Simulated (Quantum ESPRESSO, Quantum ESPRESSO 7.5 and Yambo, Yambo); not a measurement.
# How the form of the self-energy moves the gap of TiO2 (Anatase)

Wanted: the gap of TiO2 (Anatase) under several approximations, with cost.

Main program and level: Quantum ESPRESSO 7.5 and Yambo 5.3.0; PBE and many-body steps on it, plane waves.

**Experimental background.**

- Gap 3.3 eV: optical gap from Kubelka-Munk plot; UV-vis diffuse reflectance; powder (commercial anatase powder) (“Structure, light absorption properties and photocatalytic activity of carbon-containing titania nanocomposites synthesized via a facile sol–gel method”, 2022, pmc:9404286).

- Gap 3.2 eV: optical gap from Kubelka-Munk analysis; UV-vis diffuse reflectance; powder (commercial anatase powder, bare and with 0.1 wt% metal loading, all similar) (“Insight into the Roles of Metal Loading on CO2 Photocatalytic Reduction Behaviors of TiO2”, 2022, pmc:8839550).

- Gap 3.18 ± 0.03 eV: direct optical gap from Kubelka-Munk plot; UV-Vis diffuse reflectance; 300 K; powder (“Effect of Ethylene Glycol: Citric Acid Molar Ratio and pH on the Morphology, Vibrational, Optical and Electronic Properties of TiO2 and CuO Powders Synthesized by Pechini Method”, 2022, pmc:9369947).

- Gap 3.17 eV: gap from valence band edge and flat band potential; valence-band XPS and Mott-Schottky plots; film (“Enhancement of Titania Photoanode Performance by Sandwiching Copper between Two Titania Layers”, 2020, pmc:7579609).

- Gap 3.98 eV: direct quasiparticle gap around Gamma; experiment quoted from earlier work; bulk crystal (anatase, value from earlier experiment) (quoted in “Giant exciton Mott density in anatase TiO2”, 2020, arxiv:2007.10051).

This is a selection; 13 further reports are not listed.

### 1. Set-up

Symmetry: I4_1/amd, No. 141, tetragonal system. Conventional cell: a = 3.784 Å, b = 3.784 Å, c = 9.515 Å, α = 90.00°, β = 90.00°, γ = 90.00°. Ti has 6 O at 1.93 to 1.98 Å nearest. Nearest to O lie 3 Ti at 1.93 to 1.98 Å. Farther neighbours and most contacts between anions are not listed.

The cell and positions come from the Crystallography Open Database and are kept as given unless a step says otherwise.

### 2. Empty states on the mesh, 4×4×4 mesh, 461 bands

This step: Quantum ESPRESSO 7.5; DFT, PBE, plane waves, norm-conserving pseudopotentials.

The sums over transitions need many empty states on a uniform mesh; this step solves for them.

File pw.in:

```
&control
  calculation = 'nscf'
  prefix = 'x'
  outdir = 'o'
  pseudo_dir = 'pseudo'
/
&system
  ibrav = 0
  nat = 6
  ntyp = 2
  ecutwfc = 76.0
  nbnd = 461
  force_symmorphic = .true.
/
&electrons
  conv_thr = 1e-9
  electron_maxstep = 80
  diago_full_acc = .true.
  diago_thr_init = 5e-6
/
ATOMIC_SPECIES
  Ti 47.867 Ti.upf
  O 15.999 O.upf
CELL_PARAMETERS angstrom
  -1.8921000000 1.8921000000 4.7573000000
  1.8921000000 -1.8921000000 4.7573000000
  1.8921000000 1.8921000000 -4.7573000000
ATOMIC_POSITIONS crystal
  Ti 0.0000000000 0.0000000000 0.0000000000
  Ti 0.7500000000 0.2500000000 0.5000000000
  O 0.2081000000 0.2081000000 0.0000000000
  O 0.9581000000 0.4581000000 0.5000000000
  O 0.5419000000 0.0419000000 0.5000000000
  O 0.7919000000 0.7919000000 0.0000000000
K_POINTS automatic
  4 4 4 0 0 0
```

Run with:

```console
OMP_NUM_THREADS=1 mpirun -n 8 pw.x -nk 4 -in pw.in > pw.out
```

Log:

```text
Program PWSCF v.7.5 starts

     This program is part of the open-source Quantum ESPRESSO suite
     for quantum simulation of materials; please cite
         "P. Giannozzi et al., J. Phys.:Condens. Matter 21 395502 (2009);
         "P. Giannozzi et al., J. Phys.:Condens. Matter 29 465901 (2017);
         "P. Giannozzi et al., J. Chem. Phys. 152 154105 (2020);
     in publications or presentations arising from this work. More details at

     Atomic positions and unit cell read from directory:
     o/x.save/

     Message from routine setup:
[...]
46.8734  46.8734  47.5100  47.5100  48.5639  48.5639  49.7923  49.7923
     [... 46 further rows ...]
   193.6911 193.6911 194.1113 194.1113 195.0283 195.0283 195.3368 195.3368
   197.0725 197.0725 197.8203 197.8203 198.1085

          k = 0.3606 0.0000 0.1434 (  5139 PWs)   bands (ev):

     [... further k-points ...]

     highest occupied, lowest unoccupied level (ev):     7.2976    9.4863

     XML data file, pseudopotentials, collected wavefunctions

=------------------------------------------------------------------------------=
   JOB DONE.
=------------------------------------------------------------------------------=
```

Wall time 97 s (8 MPI ranks of Arm Neoverse V2, shared host); peak memory 1.4 GiB.

This step gave:

```yaml
gap: 2.189 eV
k_of_the_valence_top: 0, 0, -0.5
k_of_the_conduction_bottom: 0, 0, 0
least_direct_gap: 2.492 eV
k_points_computed: 13
lowest_point_of_the_top_converged_band_above_the_valence_top: 188.0028 eV
```

On this mesh the gap is 2.189 eV.

The density comes from a self-consistent run that is not shown.

### 3. Conversion and set-up

This step: Yambo 5.3.0; conversion and set-up on PBE, plane waves, norm-conserving pseudopotentials.

The states are converted to the many-body program's format and the q mesh is built.

Run with:

```console
(cd o/x.save; p2y > p2y.log; mv SAVE ../..); yambo > setup.log
```

Log:

```text
 Yambo, version 5.3.0

 [02] CORE Variables Setup
 =========================

  [02.01] Unit cells
  ==================

  Cell kind             :  Unknown
  Atoms in the cell     :  Ti  O
  number of Ti atoms    :  2
  number of O  atoms    :   4

  List of atomic masses
  Mass of Ti    :  47.86700
  Mass of O     :  15.99900

  List of atomic coordinates    : [cc]
  Ti1       :  0.000000  0.000000  0.000000  order 1
  Ti2       :  0.000000  3.575551  4.494997  order 2
  O1       : -0.69697E-16  0.69697E-16   3.7416      order 3
[...]
Q [ 1]         [rlu]:  0.000000  0.000000  0.000000
 Q [ 2]         [rlu]:  0.55297E-17  0.72474E-16  0.25000
 Q [ 3]         [rlu]: -0.74239E-16 -0.81769E-16 -0.50000
[...]
Q [ 8]         [rlu]:  0.250000  0.250000  0.250000
 Q [ 9]         [rlu]:  0.250000  0.250000 -0.250000
 Q [10]         [rlu]:  0.250000  0.500000 -0.500000
 Q [11]         [rlu]:  0.250000 -0.250000  0.250000
 Q [12]         [rlu]:  0.250000  0.750000 -0.500000
 Q [13]         [rlu]:  0.500000  0.500000 -0.500000

  [03.01] X indexes
  =================

   [03.01.01] Sigma indexes
   ========================

 [06] Game Over & Game summary
```

### 4. G0W0, Godby-Needs plasmon pole

G0W0 replaces the xc potential by the self-energy, built once from these orbitals. Only a window of levels is corrected, while the sums run over the empty bands that the input names.

This step: G0W0 on PBE, plane waves, norm-conserving pseudopotentials.

File gw2.in:

```
HF_and_locXC
gw0
dyson
ppa
em1d
rim_cut
RandQpts= 1000000
RandGvec= 1 RL
EXXRLvcs= 76 Ry
VXCRLvcs= 304 Ry
Chimod= "HARTREE"
% BndsRnXp
 1 | 202 |
%
NGsBlkXp= 13 Ry
% LongDrXp
 1 | 1 | 1 |
%
% GbndRnge
 1 | 202 |
%
DysSolver= "n"
ExtendOut
PPAPntXp= 27.21138 eV
% QPkrange
 3 | 3 | 23 | 26 |
 1 | 1 | 23 | 26 |
 9 | 9 | 23 | 26 |
%
```

Run with:

```console
OMP_NUM_THREADS=1 mpirun -n 8 yambo -F gw2.in -J gw2 -C gw2 > gw2.log
```

Log:

```text
 Yambo, version 5.3.0

 [02] CORE Variables Setup
 =========================

  [... cell, symmetries and grids as in the set-up ...]

  [02.05] Energies & Occupations
  ==============================

  [X] === General ===
  [X] Electronic Temperature                        :  0.000000  0.000000 [eV K]
  [X] Bosonic    Temperature                        :  0.000000  0.000000 [eV K]
  [X] Finite Temperature mode                       : no
  [X] El. density                                   :  0.70458E+24 [cm-3]
  [X] Fermi Level                                   :  7.297606 [eV]

  [X] === Gaps and Widths ===
  [X] Conduction Band Min                           :  2.188734 [eV]
  [X] Valence Band Max                              :  0.000000 [eV]
  [X] Filled Bands                                  :  24
  [X] Empty Bands                                   :    25   461
  [X] Direct Gap                                    :  2.491719 [eV]
  [X] Direct Gap localized at k                     :   9
  [X] Indirect Gap                                  :  2.188734 [eV]
  [X] Indirect Gap between kpts                     :  3  1
  [X] Last valence band width                       :  0.810353 [eV]
  [X] 1st conduction band width                     :  1.464956 [eV]

 [03] Transferred momenta grid and indexing
 ==========================================

 IBZ Q-points                                      :  13
 BZ  Q-points                                      :   64

 K/Q-points units:
 rlu = crystal or reduced units; cc = cartesian coordinates; iku = interal k-units

 Q [ 1]         [rlu]:  0.000000  0.000000  0.000000
 Q [ 2]         [rlu]:  0.55297E-17  0.72474E-16  0.25000
 Q [ 3]         [rlu]: -0.74239E-16 -0.81769E-16 -0.50000
 Q [ 4]         [rlu]:  0.79654E-16  0.25000     -0.51899E-16
 Q [ 5]         [rlu]:  0.22222E-16  0.25000      0.25000
 Q [ 6]         [rlu]:  0.43097E-16 -0.50000     -0.43097E-16
 Q [ 7]         [rlu]:  0.55054E-16 -0.50000      0.25000
 Q [ 8]         [rlu]:  0.250000  0.250000  0.250000
 Q [ 9]         [rlu]:  0.250000  0.250000 -0.250000
 Q [10]         [rlu]:  0.250000  0.500000 -0.500000
 Q [11]         [rlu]:  0.250000 -0.250000  0.250000
 Q [12]         [rlu]:  0.250000  0.750000 -0.500000
 Q [13]         [rlu]:  0.500000  0.500000 -0.500000

 [04] Coloumb potential Random Integration (RIM)
 ===============================================

  [04.01] RIM initialization
  ==========================

  * Diagonal components only detected *

  8 x (sBL volume)        :  0.067444 [a.u.]
  sBZ random points       :  1000000
  Points outside the sBZ  :   7980549
  RL volume               :  0.539553 [a.u.]
  Integrated volume       :  0.540868 [a.u.]

  [04.02] RIM integrals
  =====================

  Gamma point sphere radius             :  0.073836 [a.u.]
  Points outside the sphere             :   800449
  [Int_sBZ(q=0) 1/q^2]*(Vol_sBZ)^(-1/3) =:  7.663677
                                 should be <:  7.795600

  Summary of Coulomb integrals for non-metallic bands |Q|[au] RIM/Bare

  Q [1] 0.100000E-4 0.983077 * Q [9] 0.174727 0.940102
  Q [4] 0.236394 1.086547 * Q [2] 0.310643 1.080598
  Q [10] 0.341967 1.015211 * Q [13] 0.349454 0.987550
  Q [7] 0.356411 1.040044 * Q [11] 0.439316 1.032638
  Q [12] 0.467566 1.010968 * Q [6] 0.472788 1.024280
  Q [5] 0.498879 1.027191 * Q [3] 0.621287 1.019013
  Q [8] 0.645389 1.016315

 [WARNING] [Xp] User bands 1-202 break level degeneracy

 [05] Dipoles
 ============

  [05.01] Setup: observables and procedures
  =========================================

  [WARNING] [x,Vnl] slows the Dipoles computation. To neglect it rename the ns.kb_pp file

 [06] Dynamic Dielectric Matrix (PPA)
 ====================================

 [SLK-Inversion]  Pools        :  2
 [SLK-Inversion]  BLACS grid   :  2  2

 [WR./gw2//ndb.pp]---------------------------------------------------------------
  Brillouin Zone Q/K grids (IBZ/BZ)                :   13   64   13   64
  RL vectors                                       :   7681 [WF]
  Coulomb cutoff potential                         : none
  Electronic Temperature                           :  0.000000 [K]
  Bosonic    Temperature                           :  0.000000 [K]
  PPA    diel. fun.  energies                      : Perdew, Burke & Ernzerhof(X)+Perdew, Burke & Ernzerhof(C)
  wavefunctions                                    : Perdew, Burke & Ernzerhof(X)+Perdew, Burke & Ernzerhof(C)
  Global Gauge                                     : length
  X matrix size                                    :   363
  X band range                                     :    1  202
  X e/h energy range                               : -1.000000 -1.000000 [eV]
  X Time ordering                                  : R
  X Hxc Kernel                                     : HARTREE
  X Drude frequency                                :  0.000000  0.000000
  X poles                                          :  100.0000 [o/o]
  RL vectors in the sum                            :   7681
  [r,Vnl] included                                 : yes
  Field direction                                  :  0.577350E-5  0.577350E-5  0.577350E-5
  BZ energy Double Grid                            : no
  BZ energy DbGd points                            : 0
  BZ Q point size factor                           : -1.000000
  X Optical Averaged directions                    : none

 [07] Local Exchange-Correlation + Non-Local Fock
 ================================================

 [VXC] Plane waves :   41149
 [EXS] Plane waves :   5133

 QP @ state[ 1 ] K range:  1  1
 QP @ state[ 1 ] b range:  23  26
 QP @ state[ 2 ] K range:  3  3
 QP @ state[ 2 ] b range:  23  26
 QP @ state[ 3 ] K range:   9   9
 QP @ state[ 3 ] b range:  23  26

 [xc] Functional : Perdew, Burke & Ernzerhof(X)+Perdew, Burke & Ernzerhof(C)
 [xc] LIBXC used to calculate xc functional
  PP Number of Atomic Species                      :  2
  NLCC RL compoments                               :   41149
  PP Number of Atomic Species                      :  2
  NLCC RL compoments                               :   41149

 [xc] E_xc :  -28.61523 [Ha]
      E_xc :  -57.23046 [Ry]

  Local XC kind (lXC) : Perdew, Burke & Ernzerhof(X)+Perdew, Burke & Ernzerhof(C)
  Non-Local XC kind (nlXC) : Hartree-Fock

  Corrections @ K [1] :  [eV]
 <23|nlXC|23> = -24.44653 -0.31009E-17 <23|lXC|23> = -19.55036 -0.37763E-15
 <24|nlXC|24> = -24.44656 -0.46297E-17 <24|lXC|24> = -19.55036 -0.89997E-24
 <25|nlXC|25> = -11.85498  0.56827E-18 <25|lXC|25> = -19.33989 -0.37763E-15
 <26|nlXC|26> = -12.11651  0.63224E-18 <26|lXC|26> = -20.50579 -0.37763E-15

  Corrections @ K [3] :  [eV]
 <23|nlXC|23> = -24.83824 -0.30366E-17 <23|lXC|23> = -20.08193 -0.19511E-21
 <24|nlXC|24> = -24.83822  0.17025E-17 <24|lXC|24> = -20.08200 -0.37763E-15
[...]
Corrections @ K [9] :  [eV]
[...]
<24|nlXC|24> = -24.96824 -0.62298E-17 <24|lXC|24> = -20.28075 -0.94408E-16
 <25|nlXC|25> = -11.88004 -0.90318E-18 <25|lXC|25> = -19.48808  0.75527E-15
 <26|nlXC|26> = -12.06418  0.31388E-19 <26|lXC|26> = -20.30967  0.37763E-15

 [08] Dyson equation: Newton solver
 ==================================

  [08.01] G0W0 (W PPA)
  ====================

  [  GW  ] Bands range     :    1  202
  [GW/PPA] G damping       :  0.100000 [eV]

  QP @ state[ 1 ] K range:  1  1
  QP @ state[ 1 ] b range:  23  26
  QP @ state[ 2 ] K range:  3  3
  QP @ state[ 2 ] b range:  23  26
  QP @ state[ 3 ] K range:   9   9
  QP @ state[ 3 ] b range:  23  26

   Sc/G bands                                       :    1  202
   Sc/G damping                                     :  0.100000 ev
   Sc bands terminator                              : no
   Sx RL components                                 :   5133

   QP @ state[ 1 ] K range                          :  1  1
   QP @ state[ 1 ] b range                          :  23  26
   QP @ state[ 2 ] K range                          :  3  3
   QP @ state[ 2 ] b range                          :  23  26
   QP @ state[ 3 ] K range                          :   9   9
   QP @ state[ 3 ] b range                          :  23  26
   GF energies kind                                 : Perdew, Burke & Ernzerhof(X)+Perdew, Burke & Ernzerhof(C)
   GF WF`s kind                                     : Perdew, Burke & Ernzerhof(X)+Perdew, Burke & Ernzerhof(C)
   Xs energies kind                                 : Perdew, Burke & Ernzerhof(X)+Perdew, Burke & Ernzerhof(C)
   Xs WF`s kind                                     : Perdew, Burke & Ernzerhof(X)+Perdew, Burke & Ernzerhof(C)

 [11] Game Over & Game summary
```

Numbers from this step:

```yaml
g0w0_gap_on_the_points_computed: 3.665 eV
starting_gap_on_the_mesh: 2.189 eV
k_of_the_valence_top: 0, 0, -0.5
k_of_the_conduction_bottom: 0, 0, 0
least_direct_g0w0_gap_on_the_computed_points: 3.999 eV
z_at_the_valence_top: 0.7576
z_at_the_conduction_bottom: 0.7790
```

The gap on the mesh goes from 2.19 eV to 3.66 eV, a correction of +1.48 eV.

[end of part 1 of 2]

[Paths, hosts, dates, memory and timing lines, banners, echoed tables and standing remarks are left out of the program output.]

[Logs are printed without paths, hosts, clocks, repeated set-up lines and the standing remarks that a program may print on its own settings, such as how far it seeks lower states.]

[Runs of the session that timed out or met a known fault of the program may be left out.]

[Hosts, paths, dates, database ids (printed as entryN), source tags and the programs' standing remarks are cut or masked in the printed files.]
